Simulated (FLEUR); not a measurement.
# E(M) of NbRu, part 2 of 2

How stiff is the moment of NbRu, and are there other minima?

FLEUR MaX-R8.1; PBE; all-electron FLAPW, Dirac cores, scalar-relativistic bands.

So far. Step 2 (The free run): After 37 cycles the seed has died away: no moment is left. Step 3 (No spin polarisation): Its energy lies -0.0 meV a cell from the free run's.

## 4. Moment fixed at 0.15 μB

Two Fermi energies hold the total moment; the run starts from the free run's density.

File inp.xml:

```
<?xml version="1.0" encoding="UTF-8" standalone="no"?>
<fleurInput fleurInputVersion="0.39">
   <comment>
      NbRu
   </comment>
   <calculationSetup>
      <cutoffs Kmax="3.6" Gmax="10.8" GmaxXC="10.8" numbands="0"/>
      <scfLoop itmax="90" minDistance="0.00002" maxIterBroyd="15" imix="Anderson" alpha="0.05" precondParam="0.0" spinf="2.0" sdNocoIR="T"/>
      <coreElectrons ctail="T" frcor="F" kcrel="0" coretail_lmax="0"/>
      <xcFunctional name="pbe" relativisticCorrections="F"/>
      <magnetism jspins="2" fixed_moment="-0.15"/>
      <soc l_soc="F" theta="0.0" phi="0.0" spav="F"/>
      <expertModes spex="0" secvar="F"/>
      <geometryOptimization l_f="F" forcealpha="1.0" forcemix="BFGS" epsdisp="0.00001" epsforce="0.00001"/>
      <ldaU l_linMix="F" mixParam="0.05" spinf="1.0"/>
   </calculationSetup>
   <cell>
      <bzIntegration valenceElectrons="27.0" mode="hist" fermiSmearingEnergy="0.00293995">
         <kPointListSelection listName="default-1"/>
         <xi:include xmlns:xi="http://www.w3.org/2001/XInclude" href="kpts.xml"> </xi:include>
      </bzIntegration>
      <xi:include xmlns:xi="http://www.w3.org/2001/XInclude" href="sym.xml"> </xi:include>
      <bulkLattice scale="1.0">
         <bravaisMatrix>
            <row-1>    6.0168879807264002     0.0000000000000000     0.0000000000000000</row-1>
            <row-2>    0.0000000000000000     6.0168879807264002     0.0000000000000000</row-2>
            <row-3>    0.0000000000000000     0.0000000000000000     6.0168879807264002</row-3>
         </bravaisMatrix>
      </bulkLattice>
   </cell>
   <atomSpecies>
      <species name="Niobium (N1.000" element="Nb" atomicNumber="41">
         <mtSphere radius="2.54" gridPoints="839" logIncrement="0.015"/>
         <atomicCutoffs lmax="10" lnonsphr="8"/>
         <electronConfig flipSpins="F">
            <coreConfig>(1s1/2) (2s1/2) (2p1/2) (2p3/2) (3s1/2) (3p1/2) (3p3/2) (3d3/2) (3d5/2)</coreConfig>
            <valenceConfig>(4s1/2) (4p1/2) (4p3/2) (5s1/2) (4d3/2) (4d5/2)</valenceConfig>
            <stateOccupation state="(5s1/2)" spinUp="0.5" spinDown="0.5"/>
            <stateOccupation state="(4d3/2)" spinUp="0.8" spinDown="0.8"/>
            <stateOccupation state="(4d5/2)" spinUp="1.7" spinDown="0.7"/>
         </electronConfig>
         <energyParameters s="5" p="5" d="4" f="4"/>
         <lo type="SCLO" l="0" n="4" eDeriv="0"/>
         <lo type="SCLO" l="1" n="4" eDeriv="0"/>
      </species>
      <species name="Ruthenium 1.501" element="Ru" atomicNumber="44">
         <mtSphere radius="2.54" gridPoints="839" logIncrement="0.015"/>
         <atomicCutoffs lmax="10" lnonsphr="8"/>
         <electronConfig flipSpins="F">
            <coreConfig>(1s1/2) (2s1/2) (2p1/2) (2p3/2) (3s1/2) (3p1/2) (3p3/2) (4s1/2) (3d3/2) (3d5/2)</coreConfig>
            <valenceConfig>(4p1/2) (4p3/2) (5s1/2) (4d3/2) (4d5/2)</valenceConfig>
            <stateOccupation state="(5s1/2)" spinUp="0.5" spinDown="0.5"/>
            <stateOccupation state="(4d3/2)" spinUp="1.4" spinDown="1.4"/>
            <stateOccupation state="(4d5/2)" spinUp="2.8505" spinDown="1.3495"/>
         </electronConfig>
         <energyParameters s="5" p="5" d="4" f="4"/>
         <lo type="SCLO" l="1" n="4" eDeriv="0"/>
      </species>
   </atomSpecies>
   <atomGroups>
      <atomGroup species="Niobium (N1.000">
         <relPos label="                   1">.0000000000 .0000000000 .0000000000</relPos>
         <force calculate="T" relaxXYZ="TTT"/>
      </atomGroup>
      <atomGroup species="Ruthenium 1.501">
         <relPos label="                   2">1.000/2.000 1.000/2.000 1.000/2.000</relPos>
         <force calculate="T" relaxXYZ="TTT"/>
      </atomGroup>
   </atomGroups>
   <output dos="F" band="F" slice="F">
      <bandDOS minEnergy="-.5*Htr" maxEnergy="0.5*Htr" sigma="0.015" storeEVData="T"/>
      <plotting iplot="0" polar="F">
         <plot TwoD="T" vec1="  1.0  0.0  0.0" vec2="  0.0  1.0  0.0" vec3="  0.0  0.0  1.0" zero="  0.0  0.0  0.0" file="plot"/>
      </plotting>
      <moessbauerParams electricFieldGradient="F" isomerShift="F" coreHyperfine="F" valenceHyperfine="F"/>
   </output>
</fleurInput>
```

Launch:

```console
OMP_NUM_THREADS=1 mpirun -n 4 fleur_MPI > fleur.log
```

Output:

```text
[banner, memory and clock lines left out]
Welcome to FLEUR        (www.flapw.de)
      MaX-Release 8.1          (www.max-centre.eu)

 ========== k-point set info ==========
 Selected k-point list: default-1
 k-point list type: mesh
 0 x 0 x 0
 Number of k points: 36

 [... set-up left out ...]
 Iteration:     1   Distance:       1.23613841 me/bohr^3
 Iteration:     2   Distance:       1.18228055 me/bohr^3
 Iteration:     3   Distance:       0.20301247 me/bohr^3
 Iteration:     4   Distance:       0.17738609 me/bohr^3
 Iteration:     5   Distance:       0.08151072 me/bohr^3
 Iteration:     6   Distance:       0.07803931 me/bohr^3
 Iteration:     7   Distance:       0.01189972 me/bohr^3
 Iteration:     8   Distance:       0.01170797 me/bohr^3
[... lines left out ...]
 Iteration:    13   Distance:       0.00014127 me/bohr^3
 Iteration:    14   Distance:       0.00011025 me/bohr^3
 Iteration:    15   Distance:       0.00002869 me/bohr^3
 Iteration:    16   Distance:       0.00002804 me/bohr^3
 Iteration:    17   Distance:       0.00002213 me/bohr^3
 Iteration:    18   Distance:       0.00001156 me/bohr^3

 ********************************************************************
 Run finished successfully
 Stop message:
   all done
 ********************************************************************

--- out.xml (last complete iteration) ---
<iteration numberForCurrentRun="   18" overallNumber="   55">
         [... left out ...]
         <bandgap value="0.0114764030" units="eV"/>
         <sumValenceSingleParticleEnergies value="-4.3071022378" units="Htr"/>
         <bandgap value="0.0034948573" units="eV"/>
         <sumValenceSingleParticleEnergies value="-8.5632588664" units="Htr"/>
         <FermiEnergy value="0.5013238355" units="Htr"/>
         <FixedTotalMoment fermiEnergyUp="0.5008584894" fermiEnergyDown="0.5013238355" units="Htr"/>
         [... left out ...]
         <magneticMomentsInMTSpheres units="muBohr">
            <globalMagMoment atomType="1" vec="0.00000   0.00000  -0.03181"/>
            <globalMagMoment atomType="2" vec="0.00000   0.00000  -0.11308"/>
         </magneticMomentsInMTSpheres>
         [... left out ...]
         <totalEnergy value="    -8352.3427066580" units="Htr">
            <sumOfEigenvalues value="    -4958.6958770005">
               <coreElectrons value="-4950.1326181340"/>
               <valenceElectrons value="-8.5632588664"/>
            </sumOfEigenvalues>
         [... left out ...]
            <freeEnergy value="-8352.3453379849"/>
            <extrapolationTo0K value="-8352.3440223215"/>
         </totalEnergy>
         <densityConvergence units="me/bohr^3">
            <chargeDensity spin="1" distance="0.0000057016"/>
            <chargeDensity spin="2" distance="0.0000067762"/>
            <overallChargeDensity distance="0.0000048132"/>
            <spinDensity distance="0.0000115622"/>
         </densityConvergence>
      </iteration>
```

Wall time 8.7 s (4 MPI ranks of Intel Xeon 6975P-C (Granite Rapids), shared host); peak memory 0.24 GiB.

Numbers from this step:

* magnetization: -0.15 μB

Its energy lies +0.4 meV a cell from the free run's.

## 5. Moment fixed at 0.3 μB

inp.xml: that of step 4 with these lines changed.

```diff
@@ -10,3 +10,3 @@
       <xcFunctional name="pbe" relativisticCorrections="F"/>
-      <magnetism jspins="2" fixed_moment="-0.15"/>
+      <magnetism jspins="2" fixed_moment="-0.3"/>
       <soc l_soc="F" theta="0.0" phi="0.0" spav="F"/>
```

Output:

```text
[banner, memory and clock lines left out]
Welcome to FLEUR        (www.flapw.de)
      MaX-Release 8.1          (www.max-centre.eu)

 ========== k-point set info ==========
 Selected k-point list: default-1
 k-point list type: mesh
 0 x 0 x 0
 Number of k points: 36

 [... set-up left out ...]
 Iteration:     1   Distance:       2.46973672 me/bohr^3
 Iteration:     2   Distance:       2.36165140 me/bohr^3
 Iteration:     3   Distance:       0.39165385 me/bohr^3
 Iteration:     4   Distance:       0.36489870 me/bohr^3
 Iteration:     5   Distance:       0.15149117 me/bohr^3
[...]
<sumOfEigenvalues value="    -4958.6923195807">
               <coreElectrons value="-4950.1294802716"/>
               <valenceElectrons value="-8.5628393090"/>
            </sumOfEigenvalues>
         [... left out ...]
            <freeEnergy value="-8352.3452769084"/>
            <extrapolationTo0K value="-8352.3440210208"/>
         </totalEnergy>
         <densityConvergence units="me/bohr^3">
            <chargeDensity spin="1" distance="0.0000039407"/>
            <chargeDensity spin="2" distance="0.0000038296"/>
            <overallChargeDensity distance="0.0000061447"/>
            <spinDensity distance="0.0000047573"/>
         </densityConvergence>
      </iteration>
```

The job ended after 9.6 s (4 MPI ranks; peak memory 0.26 GiB).

Read from the output:

```yaml
magnetization: -0.3 μB
```

Its energy lies +2.1 meV a cell from the free run's.

## 6. Moment fixed at 0.45 μB

inp.xml: that of step 5 with these lines changed.

```diff
@@ -10,3 +10,3 @@
       <xcFunctional name="pbe" relativisticCorrections="F"/>
-      <magnetism jspins="2" fixed_moment="-0.3"/>
+      <magnetism jspins="2" fixed_moment="-0.45"/>
       <soc l_soc="F" theta="0.0" phi="0.0" spav="F"/>
```

Output:

```text
[banner, memory and clock lines left out]
Welcome to FLEUR        (www.flapw.de)
      MaX-Release 8.1          (www.max-centre.eu)

 ========== k-point set info ==========
 Selected k-point list: default-1
 k-point list type: mesh
 0 x 0 x 0
 Number of k points: 36

 [... set-up left out ...]
 Iteration:     1   Distance:       3.69833175 me/bohr^3
 Iteration:     2   Distance:       3.53549273 me/bohr^3
 Iteration:     3   Distance:       0.55574855 me/bohr^3
 Iteration:     4   Distance:       0.51821823 me/bohr^3
 Iteration:     5   Distance:       0.27087989 me/bohr^3
[...]
<sumOfEigenvalues value="    -4958.6861799221">
               <coreElectrons value="-4950.1241515307"/>
               <valenceElectrons value="-8.5620283913"/>
            </sumOfEigenvalues>
         [... left out ...]
            <freeEnergy value="-8352.3451384148"/>
            <extrapolationTo0K value="-8352.3439674823"/>
         </totalEnergy>
         <densityConvergence units="me/bohr^3">
            <chargeDensity spin="1" distance="0.0000068976"/>
            <chargeDensity spin="2" distance="0.0000076027"/>
            <overallChargeDensity distance="0.0000081541"/>
            <spinDensity distance="0.0000120111"/>
         </densityConvergence>
      </iteration>
```

It took 9.8 s on 4 MPI ranks; peak memory 0.26 GiB; 38 s of CPU time.

Read from the output:

```
magnetization : -0.45 μB
```

Its energy lies +5.9 meV a cell from the free run's.

## 7. All moments

The other moments were run in the same way.

The energy over the lowest by total spin moment:

```tsv
total spin moment (μB a cell)	energy over the lowest (meV a cell)
0.000	0
0.000	0
0.150	0.448
0.300	2.11
0.450	5.88
0.600	13.3
0.750	27.5
0.900	54.7
1.050	99.5
1.200	164
```

Moment, largest sphere moment against total spin moment:

```tsv
total spin moment (μB a cell)	moment, largest sphere moment (μB)
0.000	0
0.000	0
0.150	0.113
0.300	0.219
0.450	0.314
0.600	0.394
0.750	0.454
0.900	0.503
1.050	0.554
1.200	0.623
```

## 8. Summary of results

```yaml
moment_of_the_free_run: 2.2e-6 μB a cell
moment_of_the_lowest_point: 0 μB a cell
energy_of_the_spinless_run: 0 meV a cell over the lowest
```

What this shows: The curve is lowest at zero moment. The free run fell to the same state without moments. Opposed orders, which also have no total moment, were not run.

[Logs and program files are shortened in this print: banners, set-up blocks, solver, clock and traceback lines can be left out without a mark of their own.]

[Logs are printed without paths, hosts, clocks, repeated set-up lines and the standing remarks that a program may print on its own settings, such as how far it seeks lower states.]

[Hosts, paths, dates, database ids (printed as entryN), source tags and the programs' standing remarks are cut or masked in the printed files.]

[Where a cell is said to come from a database of computed structures, the database is the Materials Project.]
